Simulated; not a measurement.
# LaNbO4 (C2/c): the host for defect calculations, part 3 of 3

Aim: the runs on the perfect crystal LaNbO4 (C2/c) that a defect calculation needs first.

Plane-wave PAW DFT, LDA; single point of the host's primitive cell on a dense mesh (the session's first sound run).

So far: Starting point; Primitive cell on a dense mesh; Self-consistent run; Defect free supercell relaxed from its symmetric sites.

**5. Defect free supercell relaxed from displaced atoms**

This step: plane-wave PAW DFT, LDA; relaxation of the defect-free supercell from random displacements, a test of the host's stability.

pristine.rattled/input.yaml reads:

```yaml
crystal:
  lattice:
    - [-3.2996858865, 11.2667531525, 3.8901159633]
    - [7.7159222025, 0.0, 7.9188378919]
    - [7.1576469877, 11.2667531525, 0.0693029827]
  atoms:
    - { symbol: La, position: [0.0592742016, 0.3453628992, 0.3092742016] }
    - { symbol: La, position: [0.0592742016, 0.3453628992, 0.8092742016] }
    - { symbol: La, position: [0.5592742016, 0.0953628992, 0.3092742016] }
    - { symbol: La, position: [0.5592742016, 0.0953628992, 0.8092742016] }
    - { symbol: La, position: [0.4407257984, 0.4046371008, 0.1907257984] }
    - { symbol: La, position: [0.4407257984, 0.4046371008, 0.6907257984] }
    - { symbol: La, position: [0.9407257984, 0.1546371008, 0.1907257984] }
    - { symbol: La, position: [0.9407257984, 0.1546371008, 0.6907257984] }
    - { symbol: Nb, position: [0.3259367355, 0.2120316322, 0.0759367355] }
    - { symbol: Nb, position: [0.3259367355, 0.2120316322, 0.5759367355] }
    - { symbol: Nb, position: [0.8259367355, 0.4620316322, 0.0759367355] }
    - { symbol: Nb, position: [0.8259367355, 0.4620316322, 0.5759367355] }
    - { symbol: Nb, position: [0.1740632645, 0.0379683678, 0.4240632645] }
    - { symbol: Nb, position: [0.1740632645, 0.0379683678, 0.9240632645] }
    - { symbol: Nb, position: [0.6740632645, 0.2879683678, 0.4240632645] }
    - { symbol: Nb, position: [0.6740632645, 0.2879683678, 0.9240632645] }
    - { symbol: O, position: [0.2517589676, 0.025113359, 0.2177623064] }
    - { symbol: O, position: [0.2517589676, 0.025113359, 0.7177623064] }
    - { symbol: O, position: [0.7517589676, 0.275113359, 0.2177623064] }
    - { symbol: O, position: [0.7517589676, 0.275113359, 0.7177623064] }
    - { symbol: O, position: [0.4677623064, 0.365126004, 0.0017589676] }
    - { symbol: O, position: [0.4677623064, 0.365126004, 0.5017589676] }
    - { symbol: O, position: [0.9677623064, 0.115126004, 0.0017589676] }
    - { symbol: O, position: [0.9677623064, 0.115126004, 0.5017589676] }
    - { symbol: O, position: [0.2482410324, 0.224886641, 0.2822376936] }
    - { symbol: O, position: [0.2482410324, 0.224886641, 0.7822376936] }
    - { symbol: O, position: [0.7482410324, 0.474886641, 0.2822376936] }
    - { symbol: O, position: [0.7482410324, 0.474886641, 0.7822376936] }
    - { symbol: O, position: [0.0322376936, 0.384873996, 0.4982410324] }
    - { symbol: O, position: [0.0322376936, 0.384873996, 0.9982410324] }
[... 60 atom lines left out ...]
    - { symbol: O, position: [0.609121994, 0.7764319224, 0.0964365199] }
    - { symbol: O, position: [0.609121994, 0.7764319224, 0.5964365199] }
    - { symbol: O, position: [0.3464365199, 0.9957888206, 0.359121994] }
    - { symbol: O, position: [0.3464365199, 0.9957888206, 0.859121994] }
    - { symbol: O, position: [0.8464365199, 0.7457888206, 0.359121994] }
    - { symbol: O, position: [0.8464365199, 0.7457888206, 0.859121994] }
basis:
  ecutwfc: 420
  xc_grid: 2
hamiltonian:
  xc: lda
kpoints:
  mp_grid: { grid: [1, 1, 1] }
scf:
  occupations: { method: fermi_dirac, width: 0.01 }
  max_iter: 80
output:
  forces: true
relax:
  f_tol: 0.01
  max_steps: 120
  random_displacement: { amplitude: 0.08, seed: 57 }
checkpoint:
  write: "../pristine.rattled.run"
  compress: false
  write_wavefunctions: false
  write_every: 100000
```

On the command line:

```sh
$ dft run input.yaml --threads 4 --pin off --max-ram 7536MiB --backend cpu --events-out ev --progress --plain --runs-dir out
```

Numbers of over 12 decimals in the logs are rounded to 6 here.

What it wrote:

```text
[...]
Crystal: 96 atoms, lattice volume = 1265.155 Å³
Basis set: ecut = 420 eV, 24725 PW (Γ), exchange–correlation on 180×150×180 points (8 copies of the dense FFT grid, shifted against one another)
Bands: 480, of which v1, the nominal top of the filled ones, is band 384 counted from 1 (383 counted from 0)
Symmetry: 1 space group operations
k-points: 1
[...]
SCF iter   1: F=—  HF=-203980.130966 eV  |F-HF|=—  |Δ(HF+E_count)|=         —  Δρ=1.77e-2  dr2=3.67e0  ethr=1.77e-3  ⟨swp⟩=6.0  Hψ=1768  notcnv=0  defer=68
[...]
SCF iter   8: F=-203979.305022 eV  HF=-203979.305022 eV  |F-HF|=3.39e-7  |Δ(HF+E_count)|=   1.40e-5  Δρ=1.42e-5  dr2=2.40e-6  ethr=3.26e-10  ⟨swp⟩=4.0  Hψ=1889  notcnv=0
SCF 1 converged in 8 iterations: F = -203979.305022 eV  dr2 = 2.40e-6
[...]
relax step   1: F+E_penalty+E_count = -203979.30502194 eV  Δ(F+E_penalty+E_count) = +0.000e0 eV  max|allowed force component| = 4.135e0 eV/Å  Δτ_max = 0.0000 Å  (8 SCF iters, dr2 threshold 2.50e-6 eV, accepted)
[...]
relax step   2: F+E_penalty+E_count = -203982.27576050 eV  Δ(F+E_penalty+E_count) = -2.971e0 eV  max|allowed force component| = 1.937e0 eV/Å  Δτ_max = 0.1975 Å  (7 SCF iters, dr2 threshold 1.00e-4 eV, accepted)
relax step   3: F+E_penalty+E_count = -203984.03045117 eV  Δ(F+E_penalty+E_count) = -1.755e0 eV  max|allowed force component| = 2.015e-1 eV/Å  Δτ_max = 0.1240 Å  (7 SCF iters, dr2 threshold 1.00e-4 eV, accepted)
relax step   4: F+E_penalty+E_count = -203984.05238435 eV  Δ(F+E_penalty+E_count) = -2.193e-2 eV  max|allowed force component| = 3.297e-2 eV/Å  Δτ_max = 0.0309 Å  (7 SCF iters, dr2 threshold 2.54e-6 eV, accepted)
SCF iter   1: F=—  HF=-203984.051188 eV  |F-HF|=—  |Δ(HF+E_count)|=         —  Δρ=3.13e-4  dr2=7.16e-4  ethr=9.84e-7  ⟨swp⟩=2.0  Hψ=895  notcnv=0  defer=90
[...]
SCF iter   7: F=-203984.052995 eV  HF=-203984.052995 eV  |F-HF|=1.78e-9  |Δ(HF+E_count)|=   1.36e-8  Δρ=7.30e-7  dr2=9.08e-9  ethr=1.30e-11  ⟨swp⟩=4.0  Hψ=1253  notcnv=0
SCF 5 converged in 7 iterations: F = -203984.052995 eV  dr2 = 9.08e-9
relax step   5: F+E_penalty+E_count = -203984.05299530 eV  Δ(F+E_penalty+E_count) = -6.109e-4 eV  max|allowed force component| = 3.892e-3 eV/Å  Δτ_max = 0.0057 Å  (7 SCF iters, accepted)
SCF converged after 7 iterations
Free energy (F): -203984.052995 eV
[...]
Internal energy: -203984.052995 eV  (E = F + TS)
E sigma→0 (E₀):  -203984.052995 eV
Fermi energy:    11.150692 eV
[...]
--- Forces (eV/Å), atoms counted from 1 ---
  atom   1  La    -0.00041643    -0.00074260     0.00024059
  atom   2  La     0.00043081    -0.00088561     0.00015589
  atom   3  La     0.00221362    -0.00112473    -0.00087936
  atom   4  La     0.00053979    -0.00004070     0.00239402
  atom   5  La    -0.00180560     0.00051115    -0.00000452
  atom   6  La    -0.00169170    -0.00032861    -0.00009020
  atom   7  La     0.00008599     0.00144626    -0.00151532
  atom   8  La    -0.00092177     0.00190270    -0.00100822
  atom   9  Nb     0.00199772     0.00083900     0.00047809
  atom  10  Nb     0.00008153    -0.00119354    -0.00040969
  atom  11  Nb     0.00205294     0.00035127     0.00002441
  atom  12  Nb     0.00133359     0.00270741     0.00144727
  atom  13  Nb    -0.00285885     0.00164019     0.00127590
  atom  14  Nb    -0.00169213    -0.00013457    -0.00061863
  atom  15  Nb    -0.00389182    -0.00189567     0.00020607
  atom  16  Nb    -0.00209329     0.00110450    -0.00125937
  atom  17  O     -0.00117418     0.00167719    -0.00160563
  atom  18  O     -0.00120169     0.00022703     0.00077492
  atom  19  O     -0.00140794     0.00137948    -0.00031075
  atom  20  O      0.00046544    -0.00114981     0.00067176
  atom  21  O     -0.00272387    -0.00239491    -0.00031212
  atom  22  O     -0.00041955    -0.00056555     0.00011194
  atom  23  O     -0.00114346    -0.00068139    -0.00006139
  atom  24  O     -0.00223097    -0.00226834    -0.00143407
  atom  25  O      0.00171188    -0.00189330    -0.00076300
  atom  26  O      0.00218160    -0.00114509     0.00067480
  atom  27  O      0.00136632    -0.00070513     0.00053966
  atom  28  O      0.00093858    -0.00165734     0.00122868
  atom  29  O      0.00147790     0.00092665     0.00097944
  atom  30  O      0.00154589     0.00189395     0.00141079
  atom  31  O      0.00222245     0.00167430    -0.00000510
  atom  32  O      0.00248932     0.00129764     0.00088242
  atom  33  O      0.00220950     0.00234129    -0.00048596
  atom  34  O      0.00031550     0.00076612     0.00044125
  atom  35  O      0.00210367     0.00094855    -0.00124379
  atom  36  O      0.00119997     0.00148357    -0.00152676
  atom  37  O      0.00234742    -0.00129853    -0.00122892
  atom  38  O      0.00165884    -0.00032111     0.00041114
  atom  39  O     -0.00045898    -0.00084151     0.00023388
  atom  40  O      0.00154687    -0.00054584     0.00027810
[...]
atom  85  O      0.00101472    -0.00159168    -0.00127665
  atom  86  O      0.00125805    -0.00107571     0.00031669
  atom  87  O     -0.00054211     0.00019520    -0.00121166
  atom  88  O      0.00184131    -0.00144489    -0.00118162
  atom  89  O     -0.00144190    -0.00064048     0.00074447
  atom  90  O     -0.00135726    -0.00345360     0.00016552
  atom  91  O     -0.00235916    -0.00272808    -0.00059451
  atom  92  O     -0.00207930    -0.00044123    -0.00003667
  atom  93  O      0.00142595    -0.00041505     0.00096834
  atom  94  O     -0.00053708     0.00039203    -0.00107764
  atom  95  O     -0.00248135     0.00154522     0.00088927
  atom  96  O     -0.00252886     0.00142499    -0.00012825
  max |Σ_I F_I| component: 2.49e-5 eV/Å
--- Relaxed structure (5 steps of the walk, 5 accepted, 0 SCFs on fresh bases) ---
  F+E_penalty+E_count = -203984.05299530 eV   max|allowed force component| = 3.892e-3 eV/Å
  atoms:
    - { symbol: La, position: [0.059892, 0.345731, 0.308728] }
    - { symbol: La, position: [0.059889, 0.345737, 0.808726] }
    - { symbol: La, position: [0.559927, 0.095744, 0.308689] }
    - { symbol: La, position: [0.559869, 0.095707, 0.808745] }
    - { symbol: La, position: [0.441172, 0.405135, 0.190088] }
    - { symbol: La, position: [0.441162, 0.405128, 0.690102] }
    - { symbol: La, position: [0.941193, 0.155153, 0.190041] }
    - { symbol: La, position: [0.941175, 0.155130, 0.690069] }
    - { symbol: Nb, position: [0.326487, 0.212473, 0.075206] }
    - { symbol: Nb, position: [0.326486, 0.212459, 0.575206] }
    - { symbol: Nb, position: [0.826495, 0.462494, 0.075187] }
    - { symbol: Nb, position: [0.826475, 0.462452, 0.575210] }
    - { symbol: Nb, position: [0.174603, 0.038400, 0.423584] }
    - { symbol: Nb, position: [0.174591, 0.038397, 0.923588] }
    - { symbol: Nb, position: [0.674589, 0.288397, 0.423605] }
    - { symbol: Nb, position: [0.674573, 0.288397, 0.923593] }
    - { symbol: O, position: [0.252312, 0.025640, 0.217004] }
    - { symbol: O, position: [0.252340, 0.025620, 0.717002] }
    - { symbol: O, position: [0.752331, 0.275658, 0.216965] }
    - { symbol: O, position: [0.752341, 0.275611, 0.716988] }
    - { symbol: O, position: [0.468211, 0.365525, 0.001273] }
    - { symbol: O, position: [0.468228, 0.365499, 0.501254] }
    - { symbol: O, position: [0.968204, 0.115519, 0.001241] }
    - { symbol: O, position: [0.968214, 0.115534, 0.501268] }
    - { symbol: O, position: [0.248774, 0.225237, 0.281780] }
    - { symbol: O, position: [0.248758, 0.225229, 0.781781] }
    - { symbol: O, position: [0.748761, 0.475232, 0.281781] }
    - { symbol: O, position: [0.748740, 0.475225, 0.781792] }
    - { symbol: O, position: [0.032870, 0.385341, 0.497549] }
    - { symbol: O, position: [0.032865, 0.385361, 0.997525] }
    - { symbol: O, position: [0.532897, 0.135342, 0.497509] }
    - { symbol: O, position: [0.532859, 0.135338, 0.997526] }
    - { symbol: O, position: [0.391564, 0.223886, 0.402853] }
    - { symbol: O, position: [0.391540, 0.223890, 0.902869] }
    - { symbol: O, position: [0.891594, 0.473916, 0.402834] }
    - { symbol: O, position: [0.891587, 0.473944, 0.902824] }
    - { symbol: O, position: [0.154121, 0.254689, 0.140383] }
    - { symbol: O, position: [0.154097, 0.254641, 0.640416] }
    - { symbol: O, position: [0.654090, 0.004658, 0.140413] }
    - { symbol: O, position: [0.654096, 0.004658, 0.640408] }
    - { symbol: O, position: [0.109484, 0.026954, 0.095951] }
    - { symbol: O, position: [0.109539, 0.026976, 0.595921] }
    - { symbol: O, position: [0.609516, 0.276977, 0.095931] }
    - { symbol: O, position: [0.609536, 0.276991, 0.595931] }
    - { symbol: O, position: [0.346976, 0.496186, 0.358405] }
    - { symbol: O, position: [0.346978, 0.496232, 0.858382] }
    - { symbol: O, position: [0.846992, 0.246210, 0.358353] }
    - { symbol: O, position: [0.846964, 0.246209, 0.858377] }
    - { symbol: La, position: [0.059871, 0.845721, 0.308751] }
    - { symbol: La, position: [0.059923, 0.845733, 0.808696] }
    - { symbol: La, position: [0.559909, 0.595711, 0.308728] }
    - { symbol: La, position: [0.559893, 0.595739, 0.808724] }
    - { symbol: La, position: [0.441165, 0.905118, 0.190083] }
    - { symbol: La, position: [0.441188, 0.905125, 0.690062] }
    - { symbol: La, position: [0.941181, 0.655147, 0.190078] }
    - { symbol: La, position: [0.941173, 0.655137, 0.690069] }
    - { symbol: Nb, position: [0.326474, 0.712455, 0.075222] }
    - { symbol: Nb, position: [0.326501, 0.712450, 0.575170] }
    - { symbol: Nb, position: [0.826481, 0.962460, 0.075186] }
    - { symbol: Nb, position: [0.826486, 0.962474, 0.575203] }
    - { symbol: Nb, position: [0.174582, 0.538391, 0.423619] }
    - { symbol: Nb, position: [0.174589, 0.538423, 0.923594] }
    - { symbol: Nb, position: [0.674575, 0.788404, 0.423591] }
    - { symbol: Nb, position: [0.674582, 0.788397, 0.923608] }
    - { symbol: O, position: [0.252312, 0.525613, 0.217016] }
    - { symbol: O, position: [0.252325, 0.525637, 0.717018] }
    - { symbol: O, position: [0.752321, 0.775634, 0.216998] }
    - { symbol: O, position: [0.752316, 0.775636, 0.716987] }
    - { symbol: O, position: [0.468199, 0.865516, 0.001270] }
    - { symbol: O, position: [0.468234, 0.865496, 0.501218] }
    - { symbol: O, position: [0.968232, 0.615537, 0.001253] }
    - { symbol: O, position: [0.968211, 0.615501, 0.501279] }
[...]
- { symbol: O, position: [0.154105, 0.754685, 0.140415] }
    - { symbol: O, position: [0.154104, 0.754634, 0.640408] }
    - { symbol: O, position: [0.654122, 0.504724, 0.140366] }
    - { symbol: O, position: [0.654108, 0.504667, 0.640400] }
    - { symbol: O, position: [0.109500, 0.526975, 0.095951] }
    - { symbol: O, position: [0.109550, 0.526978, 0.595948] }
    - { symbol: O, position: [0.609540, 0.776994, 0.095935] }
    - { symbol: O, position: [0.609497, 0.776973, 0.595940] }
    - { symbol: O, position: [0.346978, 0.996164, 0.358390] }
    - { symbol: O, position: [0.346994, 0.996224, 0.858362] }
    - { symbol: O, position: [0.846952, 0.746204, 0.358406] }
    - { symbol: O, position: [0.846983, 0.746236, 0.858361] }
```

The job ended after 33 s (4 threads of Intel Xeon Platinum 8488C (Sapphire Rapids), shared host; peak memory 2 GiB; 2 min of CPU time).

Step by step:

```
step  energy less that of the first step (eV)  largest force component (eV/Å)
   1                                   0.0000                          4.1350
   2                                  -2.9707                          1.9371
   3                                  -4.7254                          0.2015
   4                                  -4.7474                          0.0330
   5                                  -4.7480                          0.0039
```

The relaxation ends 49 meV an atom lower than the displaced start, with a largest force component of 0.0039 eV/Å.

**6. Results**

| Item | Value |
| --- | --- |
| supercell relaxed in its symmetry less the displaced and relaxed one | 0.000 eV |
| energy an atom at the zone centre alone less that on the dense mesh | 0.000 eV |

In words: Step 5: The energy fell by 4.748 eV from the randomly displaced start; the atoms end within 0.005 Å of the sites as typed, once the mean shift is taken out. The displaced cell ends within 0.01 eV of the symmetric one relaxed in its symmetry, so no lower structure shows in this supercell. All at zero temperature.

[Logs are printed without paths, hosts, clocks, repeated set-up lines and the standing remarks that a program may print on its own settings, such as how far it seeks lower states.]

[Hosts, paths, dates, database ids (printed as entryN), source tags and the programs' standing remarks are cut or masked in the printed files.]

[Runs of the host that timed out are not shown.]

[For some hosts the program warned that the k-mesh of the response run may be too coarse for force constants and the static dielectric constant; such warnings are not always shown.]
